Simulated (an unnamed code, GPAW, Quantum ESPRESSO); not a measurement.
# Bilayer TlF: surface electronic structure, part 3 of 7

How far below the vacuum do the levels of bilayer TlF lie, and where along the normal do they sit? Spin–orbit coupling is left out of the bands unless a step names it.

unnamed code, Quantum ESPRESSO 7.5 and GPAW 26.7.0; DFT, LDA, plane-wave PAW, default files, scalar-relativistic (the session's first sound run).

So far, gap on the k-mesh (eV): step 2 (the crystal that the slab is cut from) 1.79.

### 4. Layer-resolved bands, DOS and potential (continued)

Window up to 7.8 eV. Shell moments, by row:

```
element  shell  occupied states an atom  centre of occupied part (eV)  rms width of occupied part (eV)  centre up to the window's top (eV)  rms width up to the window's top (eV)
     Tl     6s                    1.783                        -2.655                            2.617                              -1.851                                  3.493
     Tl     6p                   0.7217                        -5.457                            6.988                               3.982                                   5.01
     Tl     5d                    9.989                        -8.548                           0.7801                              -8.535                                 0.8887
      F     2s                    1.899                        -19.97                            2.642                              -18.84                                  5.776
      F     2p                    5.568                        -2.473                            1.465                              -2.011                                  2.372
```

Shapes are the site's partial DOS without matrix elements, which overweights lines from ligand s bands. Emission peaks, by row:

```
          line  energy (eV)  height (%)
           F K       -4.435       24.59
           F K       -2.185         100
           F K      -0.2852       28.19
F K, E along x       -4.385       21.09
F K, E along x       -2.135       103.3
F K, E along x      -0.2352        23.6
F K, E along y       -4.435       21.62
F K, E along y       -2.135       101.8
F K, E along y      -0.2352       24.24
F K, E along z       -4.485       31.37
F K, E along z       -2.285         102
F K, E along z      -0.3352       37.58
```

Broadened DOS, unweighted empty DOS against E, zero at the valence-band maximum; read off at these points:

```
E (eV)  broadened DOS, unweighted empty DOS (states/eV/cell)
 2.500                                                9.3e-5
 2.750                                               0.00342
 3.000                                                0.0492
 3.250                                                 0.249
 3.500                                                 0.581
 3.750                                                 0.888
 4.000                                                  1.57
 4.250                                                  2.30
 4.500                                                  2.41
 4.750                                                  2.86
 4.940                                                  3.06
 5.000                                                  2.94
 5.250                                                  1.98
 5.500                                                  1.69
 5.750                                                  2.65
 6.000                                                  3.53
 6.250                                                  3.96
 6.500                                                  3.32
 6.750                                                  2.22
 7.000                                                  2.41
```

Recipe: projected DOS times atomic cross section and asymmetry factor (linear light, 0° from the polarisation), occupied states only, Fermi edge at 300 K, a Lorentzian width of 0.2 eV growing by 0.05 eV per eV of binding energy, and a resolution of 0.2 eV. Each atom is damped by exp[−depth/(λ cos θ)], θ = 75° from the normal, λ from the universal curve. Curves are cut 10 eV under the photon energy, above any shell that the free atom's threshold puts out of reach, or at the lower edge of the window: 7.5 eV at 21.2 eV, 22.4 eV at 100 eV, 22.4 eV at 150 eV, 22.4 eV at 1486.7 eV and 22.4 eV at 5950 eV. Matrix elements of the solid and inelastic losses aren't modelled, nor non-dipole terms, which matter above 3 keV.

How the area divides among the shells (%):

```
shell  21.2 eV  100 eV  150 eV  1486.7 eV  5950 eV
Tl 6s      4.3     0.4     1.0        2.5      5.8
Tl 6p      6.5     0.1     0.1        0.4      0.9
Tl 5d      0.0    57.1    32.1       86.9     88.3
 F 2s      0.0     8.9    20.3        9.0      4.8
 F 2p     89.2    33.6    46.5        1.3      0.1
```

Regions along c: top from 9.5 to 14.5 Å, middle from 8.0 to 9.5 Å.

States with weight above 0.08 nearest the zero at S of the zone, within the window kept, -4.7 to 6.6 eV (levels that the program groups as degenerate share a row):

```csv
E (eV),"weight, total","weight, top","weight, middle"
-4.69,2.00,0.87,0.62
-2.15,2.00,0.85,0.68
-1.99,2.00,0.93,0.76
0.00,2.00,0.96,0.43
3.42,2.00,0.91,0.35
6.41,2.00,0.90,0.39
```

States with weight above 0.08 nearest the zero at Γ of the zone, within the window kept, -4.7 to 6.6 eV (levels that the program groups as degenerate share a row):

```csv
E (eV),"weight, total","weight, top","weight, middle"
-4.53,1.00,0.43,0.25
-3.80,1.00,0.42,0.27
-2.73,1.00,0.46,0.38
-2.54,1.00,0.43,0.26
-2.50,1.00,0.46,0.39
-2.18,1.00,0.47,0.37
-2.07,1.00,0.47,0.38
-0.57,1.00,0.45,0.22
4.17,1.00,0.43,0.21
4.73,1.00,0.45,0.12
```

States with weight above 0.08 nearest the zero at N of the zone, within the window kept, -4.7 to 6.6 eV (levels that the program groups as degenerate share a row):

```
E (eV)  weight, total  weight, top  weight, middle
 -3.40           1.00         0.45            0.37
 -3.34           1.00         0.45            0.37
 -3.23           1.00         0.40            0.32
 -3.07           1.00         0.40            0.33
 -2.52           1.00         0.47            0.35
 -2.45           1.00         0.47            0.35
 -0.69           1.00         0.47            0.16
 -0.42           1.00         0.47            0.17
  5.02           1.00         0.48            0.19
  5.04           1.00         0.49            0.12
```

States with weight above 0.08 nearest the zero at P of the zone, within the window kept, -4.7 to 6.6 eV (levels that the program groups as degenerate share a row):

```csv
E (eV),"weight, total","weight, top","weight, middle"
-3.40,1.00,0.45,0.37
-3.34,1.00,0.45,0.37
-3.23,1.00,0.40,0.32
-3.07,1.00,0.40,0.33
-2.52,1.00,0.47,0.35
-2.45,1.00,0.47,0.35
-0.69,1.00,0.47,0.16
-0.42,1.00,0.47,0.17
5.02,1.00,0.48,0.19
5.04,1.00,0.49,0.12
```

The largest force component on a free atom is 0.040 eV/Å, a little over the usual target of 0.03 eV/Å.

### 5. Quantum ESPRESSO: self-consistent run

This step: DFT, LDA, plane waves, ultrasoft GBRV pseudopotentials, scalar-relativistic (Quantum ESPRESSO 7.5).

The main run's cell is run in Quantum ESPRESSO, with other potentials, to see which digits hang on the program.

File scf.in:

```
&control
  calculation = 'scf'
  prefix = 'pes'
  outdir = './tmp'
  pseudo_dir = './pp'
  tprnfor = .true.
/
&system
  ibrav = 0
  nat = 4
  ntyp = 2
  ecutwfc = 40.0
  ecutrho = 200.0
  occupations = 'smearing'
  nbnd = 28
  smearing = 'fd'
  degauss = 0.00147
/
&electrons
  conv_thr = 2.4e-08
  mixing_beta = 0.3
  electron_maxstep = 120
  mixing_mode = 'local-TF'
/
ATOMIC_SPECIES
Tl 204.3800 tl_lda_v1.2.uspp.F.UPF
F 18.9984 f_lda_v1.4.uspp.F.UPF
CELL_PARAMETERS angstrom
 3.775825241 -0.000000000 0.000000000
 -0.222641726 3.769255485 0.000000000
 0.000000000 0.000000000 18.040000000
ATOMIC_POSITIONS crystal
Tl -0.000000000 0.000000000 0.581789126
F 0.500000000 0.500000000 0.549377708
Tl 0.500000000 0.500000000 0.418210874
F -0.000000000 -0.000000000 0.450622293
K_POINTS automatic
8 8 1 0 0 0
```

On the command line:

```sh
$ OMP_NUM_THREADS=1 mpirun -n 4 pw.x -nk 4 -in scf.in > scf.out
```

Numbers of over 12 decimals in the logs are rounded to 6 here.

The program printed:

```text
Program PWSCF v.7.5 starts

     This program is part of the open-source Quantum ESPRESSO suite
     for quantum simulation of materials; please cite
         "P. Giannozzi et al., J. Phys.:Condens. Matter 21 395502 (2009);
         "P. Giannozzi et al., J. Phys.:Condens. Matter 29 465901 (2017);
         "P. Giannozzi et al., J. Chem. Phys. 152 154105 (2020);
          URL
     in publications or presentations arising from this work. More details at

     Parallel version (MPI & OpenMP), running on       4 processor cores
     Number of MPI processes:                 4
     Threads/MPI process:                     1

     MPI processes distributed on     1 nodes
     170773 MiB available memory on the printing compute node when the environment starts

     Current dimensions of program PWSCF are:
     Max number of different atomic species (ntypx) = 10
     Max number of k-points (npk) =  40000
     Max angular momentum in pseudopotentials (lmaxx) =  4
     Message from routine setup:
     using ibrav=0 with symmetry is DISCOURAGED, use correct ibrav instead

     K-points division:     npool     =       4
     Subspace diagonalization in iterative solution of the eigenvalue problem:
     a serial algorithm will be used

     G-vector sticks info
     --------------------
     sticks:   dense  smooth     PW     G-vecs:    dense   smooth      PW
     Sum         809     651    193                82645    59251    9863

     Using Slab Decomposition

     bravais-lattice index     =            0
     lattice parameter (alat)  =       7.1353  a.u.
     unit-cell volume          =    1732.6091 (a.u.)^3
     number of atoms/cell      =            4
     number of atomic types    =            2
     number of electrons       =        40.00
     number of Kohn-Sham states=           28
     kinetic-energy cutoff     =      40.0000  Ry
     charge density cutoff     =     200.0000  Ry
     scf convergence threshold =      2.4E-08
     mixing beta               =       0.3000
     number of iterations used =            8  local-TF  mixing
     Exchange-correlation=  SLA  PZ   NOGX NOGC
                           (   1   1   0   0   0   0   0)

     celldm(1)=   7.135276  celldm(2)=   0.000000  celldm(3)=   0.000000
     celldm(4)=   0.000000  celldm(5)=   0.000000  celldm(6)=   0.000000

     crystal axes: (cart. coord. in units of alat)
               a(1) = (   1.000000  -0.000000   0.000000 )
               a(2) = (  -0.058965   0.998260   0.000000 )
               a(3) = (   0.000000   0.000000   4.777763 )

     reciprocal axes: (cart. coord. in units 2 pi/alat)
               b(1) = (  1.000000  0.059068 -0.000000 )
               b(2) = (  0.000000  1.001743 -0.000000 )
               b(3) = ( -0.000000 -0.000000  0.209303 )

     PseudoPot. # 1 for Tl read from file:
     ./pp/tl_lda_v1.2.uspp.F.UPF
     Pseudo is Ultrasoft + core correction, Zval = 13.0
     Generated by new atomic code, or converted to UPF format
     Using radial grid of  899 points,  6 beta functions with:
                l(1) =   0
                l(2) =   0
                l(3) =   1
                l(4) =   1
                l(5) =   2
                l(6) =   2
     Q(r) pseudized with  6 coefficients,  rinner =    1.100   1.100   1.100
                                                       1.100   1.100

     PseudoPot. # 2 for F  read from file:
     ./pp/f_lda_v1.4.uspp.F.UPF
     Pseudo is Ultrasoft, Zval =  7.0
     Generated by new atomic code, or converted to UPF format
     Using radial grid of  799 points,  4 beta functions with:
                l(1) =   0
                l(2) =   0
                l(3) =   1
                l(4) =   1
     Q(r) pseudized with  8 coefficients,  rinner =    0.950   0.950   0.950

     atomic species   valence    mass     pseudopotential
     Tl               13.00   204.38000     Tl( 1.00)
     F                 7.00    18.99840     F ( 1.00)

      4 Sym. Ops., with inversion, found ( 2 have fractional translation)

   Cartesian axes

     site n.     atom                  positions (alat units)
         1        Tl     tau(   1) = (   0.0000000   0.0000000   2.7796508  )
         2        F      tau(   2) = (   0.4705175   0.4991300   2.6247968  )
         3        Tl     tau(   3) = (   0.4705175   0.4991300   1.9981126  )
         4        F      tau(   4) = (   0.0000000   0.0000000   2.1529667  )

     number of k points=    34  Fermi-Dirac smearing, width (Ry)=  0.0015
                       cart. coord. in units 2pi/alat
        k(    1) = (   0.0000000   0.0000000   0.0000000), wk =   0.0312500
        k(    2) = (   0.0000000   0.1252179   0.0000000), wk =   0.0625000
        k(    3) = (   0.0000000   0.2504357   0.0000000), wk =   0.0625000
        k(    4) = (   0.0000000   0.3756536   0.0000000), wk =   0.0625000
        k(    5) = (   0.0000000  -0.5008715   0.0000000), wk =   0.0312500
        k(    6) = (   0.1250000   0.0073835   0.0000000), wk =   0.0625000
        k(    7) = (   0.1250000   0.1326014   0.0000000), wk =   0.0625000
        k(    8) = (   0.1250000   0.2578192   0.0000000), wk =   0.0625000
        k(    9) = (   0.1250000   0.3830371   0.0000000), wk =   0.0625000
        k(   10) = (   0.1250000  -0.4934880   0.0000000), wk =   0.0625000
        k(   11) = (   0.1250000  -0.3682701   0.0000000), wk =   0.0625000
        k(   12) = (   0.1250000  -0.2430523   0.0000000), wk =   0.0625000
        k(   13) = (   0.1250000  -0.1178344   0.0000000), wk =   0.0625000
        k(   14) = (   0.2500000   0.0147670   0.0000000), wk =   0.0625000
        k(   15) = (   0.2500000   0.1399848   0.0000000), wk =   0.0625000
        k(   16) = (   0.2500000   0.2652027   0.0000000), wk =   0.0625000
[...]
k(   27) = (   0.3750000  -0.3535032   0.0000000), wk =   0.0625000
        k(   28) = (   0.3750000  -0.2282853   0.0000000), wk =   0.0625000
        k(   29) = (   0.3750000  -0.1030674   0.0000000), wk =   0.0625000
        k(   30) = (  -0.5000000  -0.0295339   0.0000000), wk =   0.0312500
        k(   31) = (  -0.5000000   0.0956840   0.0000000), wk =   0.0625000
        k(   32) = (  -0.5000000   0.2209018   0.0000000), wk =   0.0625000
        k(   33) = (  -0.5000000   0.3461197   0.0000000), wk =   0.0625000
        k(   34) = (  -0.5000000  -0.5304054   0.0000000), wk =   0.0312500

     Dense  grid:    82645 G-vectors     FFT dimensions: (  36,  36, 160)

     Smooth grid:    59251 G-vectors     FFT dimensions: (  30,  30, 144)

[...]
negative rho (up, down):  1.024E-01 0.000E+00

     total energy              =    -386.98434610 Ry
     estimated scf accuracy    <       0.00000063 Ry

     iteration # 15     ecut=    40.00 Ry     beta= 0.30
     Davidson diagonalization with overlap
     ethr =  1.58E-09,  avg # of iterations =  2.0

     negative rho (up, down):  1.025E-01 0.000E+00

     total energy              =    -386.98434614 Ry
     estimated scf accuracy    <       0.00000022 Ry

     iteration # 16     ecut=    40.00 Ry     beta= 0.30
     Davidson diagonalization with overlap
     ethr =  5.60E-10,  avg # of iterations =  2.2

     negative rho (up, down):  1.025E-01 0.000E+00

     End of self-consistent calculation

          k = 0.0000 0.0000 0.0000 (  7395 PWs)   bands (ev):

   -23.0359 -22.8085 -11.2842 -11.2597 -11.2386 -11.1039 -11.0838 -11.0133
   -10.9869 -10.9756 -10.9361 -10.9195  -7.0201  -6.2888  -5.2063  -5.0168
    -4.9741  -4.6537  -4.5458  -3.0487   1.6847   2.2305   3.3159   4.3438
     5.0520   6.4781   6.6354   6.8703

          k = 0.0000 0.1252 0.0000 (  7386 PWs)   bands (ev):

   -23.0213 -22.8108 -11.2654 -11.2539 -11.2116 -11.1101 -11.0895 -11.0172
   -11.0158 -10.9799 -10.9423 -10.9362  -7.0552  -6.4928  -5.1099  -4.9672
    -4.9225  -4.5564  -4.2934  -3.0053   1.8253   2.3695   3.4677   4.4734
     4.9281   5.3112   5.6974   6.6893

          k = 0.0000 0.2504 0.0000 (  7384 PWs)   bands (ev):

   -22.9821 -22.8204 -11.2490 -11.2396 -11.1399 -11.1304 -11.0964 -11.0766
   -11.0102 -11.0091 -10.9683 -10.9517  -7.1286  -6.8312  -4.8789  -4.8409
    -4.7905  -4.4700  -3.6383  -2.8589   2.1364   2.5414   3.3481   3.6954
     4.0612   4.9919   5.8440   6.6243

          k = 0.0000 0.3757 0.0000 (  7406 PWs)   bands (ev):

   -22.9303 -22.8424 -11.2426 -11.2364 -11.1604 -11.1394 -11.1041 -11.0979
   -11.0115 -10.9895 -10.9780 -10.9616  -7.1840  -7.0715  -4.7021  -4.6753
    -4.6148  -4.4177  -2.9188  -2.6017   1.4917   1.5821   3.2403   3.8213
     4.8135   5.4485   6.4231   6.4918

          k = 0.0000-0.5009 0.0000 (  7418 PWs)   bands (ev):

   -22.8802 -22.8802 -11.2382 -11.2382 -11.1672 -11.1672 -11.1130 -11.1130
   -10.9841 -10.9841 -10.9690 -10.9690  -7.1782  -7.1782  -4.6279  -4.6279
    -4.4601  -4.4601  -2.4808  -2.4808   0.9389   0.9389   3.9229   3.9229
     5.6328   5.6328   6.0177   6.0177

          k = 0.1250 0.0074 0.0000 (  7386 PWs)   bands (ev):

   -23.0213 -22.8108 -11.2654 -11.2539 -11.2116 -11.1101 -11.0895 -11.0172
[...]
4.9281   5.3112   5.6974   6.6893

          k = 0.1250 0.1326 0.0000 (  7394 PWs)   bands (ev):

[...]
4.9117   4.9837   5.3488   5.7530

          k = 0.1250 0.2578 0.0000 (  7403 PWs)   bands (ev):

[...]
4.2328   5.0497   5.3369   5.6408

          k = 0.1250 0.3830 0.0000 (  7421 PWs)   bands (ev):

[...]
5.0211   5.5369   5.5727   5.7150

          k = 0.1250-0.4935 0.0000 (  7385 PWs)   bands (ev):

[...]
5.4993   5.7404   5.8119   5.9937

          k = 0.1250-0.3683 0.0000 (  7383 PWs)   bands (ev):

[...]
4.9114   5.4850   5.6786   5.8929

          k = 0.1250-0.2431 0.0000 (  7383 PWs)   bands (ev):

[...]
4.1705   5.0561   5.6253   5.7181

          k = 0.1250-0.1178 0.0000 (  7389 PWs)   bands (ev):

[...]
4.8540   5.4703   5.5024   5.7836

          k = 0.2500 0.0148 0.0000 (  7384 PWs)   bands (ev):

[...]
4.0612   4.9919   5.8440   6.6243

          k = 0.2500 0.1400 0.0000 (  7403 PWs)   bands (ev):

[...]
4.2328   5.0497   5.3369   5.6408

          k = 0.2500 0.2652 0.0000 (  7416 PWs)   bands (ev):

[...]
3.7924   4.5936   4.7407   5.7125

          k = 0.2500 0.3904 0.0000 (  7419 PWs)   bands (ev):

[...]
k = 0.2500-0.4861 0.0000 (  7420 PWs)   bands (ev):

[...]
k = 0.2500-0.3609 0.0000 (  7401 PWs)   bands (ev):

[...]
k = 0.2500-0.2357 0.0000 (  7372 PWs)   bands (ev):

[...]
k = 0.2500-0.1105 0.0000 (  7383 PWs)   bands (ev):

[...]
k = 0.3750 0.0222 0.0000 (  7406 PWs)   bands (ev):

[...]
k = 0.3750 0.1474 0.0000 (  7421 PWs)   bands (ev):

[...]
k = 0.3750 0.2726 0.0000 (  7419 PWs)   bands (ev):

[...]
k = 0.3750 0.3978 0.0000 (  7418 PWs)   bands (ev):

[...]
k = 0.3750-0.4787 0.0000 (  7413 PWs)   bands (ev):

[...]
k = 0.3750-0.3535 0.0000 (  7412 PWs)   bands (ev):

[...]
4.0512   4.8426   6.0187   6.5738

          k = 0.3750-0.2283 0.0000 (  7401 PWs)   bands (ev):

[...]
4.3393   4.7787   5.3212   6.0127

          k = 0.3750-0.1031 0.0000 (  7383 PWs)   bands (ev):

[...]
4.9114   5.4850   5.6786   5.8929

          k =-0.5000-0.0295 0.0000 (  7418 PWs)   bands (ev):

[...]
5.6328   5.6328   6.0177   6.0177

          k =-0.5000 0.0957 0.0000 (  7385 PWs)   bands (ev):

[...]
5.4993   5.7404   5.8118   5.9940

          k =-0.5000 0.2209 0.0000 (  7420 PWs)   bands (ev):

[...]
-11.0025 -10.9942 -10.9514 -10.9417  -6.7685  -6.6997  -5.2045  -5.1453
    -4.5093  -4.4710  -2.7699  -2.6540   1.7716   1.8092   3.6923   3.9169
     4.7273   4.7815   6.2319   6.2780

          k =-0.5000 0.3461 0.0000 (  7413 PWs)   bands (ev):

   -22.8903 -22.8529 -11.2267 -11.2239 -11.1143 -11.1109 -11.0258 -10.9863
   -10.9808 -10.9365 -10.9224 -10.9132  -6.2897  -6.1741  -5.4909  -5.4691
    -4.7330  -4.7094  -3.0481  -2.8244   2.3803   2.4543   3.1555   3.2936
     4.7085   4.7829   6.7895   6.8769

          k =-0.5000-0.5304 0.0000 (  7416 PWs)   bands (ev):

   -22.8904 -22.8499 -11.2288 -11.2250 -11.1174 -11.1126 -11.0259 -10.9864
   -10.9630 -10.9008 -10.8992 -10.8950  -5.8761  -5.8199  -5.7124  -5.5484
    -4.9997  -4.9283  -3.1739  -2.9033   2.5424   2.5604   3.1469   3.1813
     4.7608   4.8464   7.2671   7.3334

     the Fermi energy is    -0.1589 ev

!    total energy              =    -386.98434619 Ry
     estimated scf accuracy    <       0.00000001 Ry
     smearing contrib. (-TS)   =       0.00000000 Ry
     internal energy E=F+TS    =    -386.98434619 Ry

     The total energy is F=E-TS. E is the sum of the following terms:
     one-electron contribution =   -1307.39829128 Ry
     hartree contribution      =     673.00798790 Ry
     xc contribution           =    -141.93195356 Ry
     ewald contribution        =     389.33791074 Ry

     convergence has been achieved in  16 iterations

     negative rho (up, down):  1.025E-01 0.000E+00

     Forces acting on atoms (cartesian axes, Ry/au):

     atom    1 type  1   force =     0.00000000    0.00000000    0.00177299
     atom    2 type  2   force =     0.00000000    0.00000000    0.00081526
     atom    3 type  1   force =     0.00000000    0.00000000   -0.00177299
     atom    4 type  2   force =     0.00000000    0.00000000   -0.00081526

     Total force =     0.002760     Total SCF correction =     0.000218

     XML data file, charge density, pseudopotentials, collected wavefunctions

     Called by init_run:

     Called by electrons:

     Called by c_bands:

     Called by *egterg:

     Called by h_psi:

     General routines

     Parallel routines

=------------------------------------------------------------------------------=
   JOB DONE.
=------------------------------------------------------------------------------=
```

Numbers from this step:

* free energy: -5265.1903 eV
* Fermi energy: -0.1589 eV
* gap on the k-mesh: 3.420 eV

(Part 3 of 7 ends here.)

[Logs are printed without paths, hosts, clocks, repeated set-up lines and the standing remarks that a program may print on its own settings, such as how far it seeks lower states.]

[Hosts, paths, dates, database ids (printed as entryN), source tags and the programs' standing remarks are cut or masked in the printed files.]

[Maps of the electrostatic potential energy from the unnamed code leave out the sawtooth potential of an applied field or a dipole correction, so their vacuum need not be flat; work functions include it.]
